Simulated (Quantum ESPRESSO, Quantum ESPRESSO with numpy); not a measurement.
## Ta2O5: Seebeck coefficient, 300 K against p-type doping, fitted and tested on a withheld row

System: Ta2O5, 2 Ta and 5 O in the cell, space group I4/mmm. Cell as run: a = 6.058, b = 6.058, c = 6.058 Å, angles 128.7, 128.7, 75.6°, 7 atoms. From the study “Ta2O5: band edges, effective masses and transport”.

Method: DFT PBEsol, scalar-relativistic, plane waves, GBRV ultrasoft pseudopotentials (Quantum ESPRESSO 7.5). Settings shared by all rows: cutoff 45 Ry. Semilocal functionals usually give gaps that are too small, and light masses that are too light along with them. Spin–orbit coupling is left out, which can shift and split bands of the heavier elements.

Mean of the diagonal.

The table, with one value held back:

| p-type doping (cm⁻³) | Seebeck coefficient, 300 K (μV/K) |
| --- | --- |
| 1.000e17 | 821.3 |
| 1.000e18 | ? |
| 3.000e18 | 528.2 |
| 1.000e19 | 424.3 |
| 3.000e19 | 329.2 |
| 1.000e20 | 224.1 |
| 3.000e20 | 126.8 |
| 1.000e21 | 29.8 |

Fit the rows given and predict the Seebeck coefficient, 300 K at p-type doping = 1.000e18 cm⁻³.

**Law.** For a non-degenerate semiconductor the Seebeck coefficient moves by (k/e) ln 10 = 198 μV/K for each decade of carriers, a straight line in log10 n. Only rows with |S| over 200 μV/K (a picked bound, near the onset of degeneracy) and past any maximum of |S| are used. In symbols, S = c0 + c1 log10 n, with Seebeck coefficient, 300 K in μV/K.

**Fit.** Least squares on 5 rows: the means are 18.7908 for log10 n and 465.42 for the value; the sums about the means are Sxx = 5.28223 and Sxy = -1050.89. So c1 = Sxy/Sxx = -198.948 and c0 = 465.42 − c1 × 18.7908 = 4203.82.

| p-type doping (cm⁻³) | log10 n | computed | fit | computed − fit |
| --- | --- | --- | --- | --- |
| 1.000e17 | 17 | 821.3 | 821.70 | -0.40 |
| 3.000e18 | 18.477 | 528.2 | 527.86 | 0.34 |
| 1.000e19 | 19 | 424.3 | 423.81 | 0.49 |
| 3.000e19 | 19.477 | 329.2 | 328.91 | 0.29 |
| 1.000e20 | 20 | 224.1 | 224.86 | -0.76 |

The slope is -199 μV/K a decade, 100 % of the non-degenerate 198.

**Prediction.** At p-type doping = 1.000e18 cm⁻³, log10 n = 18, so the law predicts 622.76 μV/K. The computed value is 622.9 μV/K, 0.14 above the prediction (under 0.1 % of it). The row lies between fitted rows, so this is an interpolation. The miss is smaller than the rms residual of the fit, 0.49.

Measured cost of this study's runs, whether or not they are used above (Quantum ESPRESSO's pw.x, PBEsol, Ta2O5, 7 atoms, cutoff 45 Ry), all on 4 MPI ranks of Arm Neoverse V2, shared host:

| run | k-mesh | dense mesh | runs | wall time |
| --- | --- | --- | --- | --- |
| SCF | 6×6×6 | – | 2 | 39 s to 1.7 min each |
| cell relaxation | 6×6×6 | – | 1 | 7.9 min |
| states at fixed density | 12×12×12 | 12×12×12 | 1 | 86 s |
| bands at fixed density | – | – | 2 | 41 s to 2.1 min each |

Each time is that of one step. Some steps read the files of earlier runs, which need not all be listed here.

[Hosts, paths, dates, database ids (printed as entryN), source tags and the programs' standing remarks are cut or masked in the printed files.]
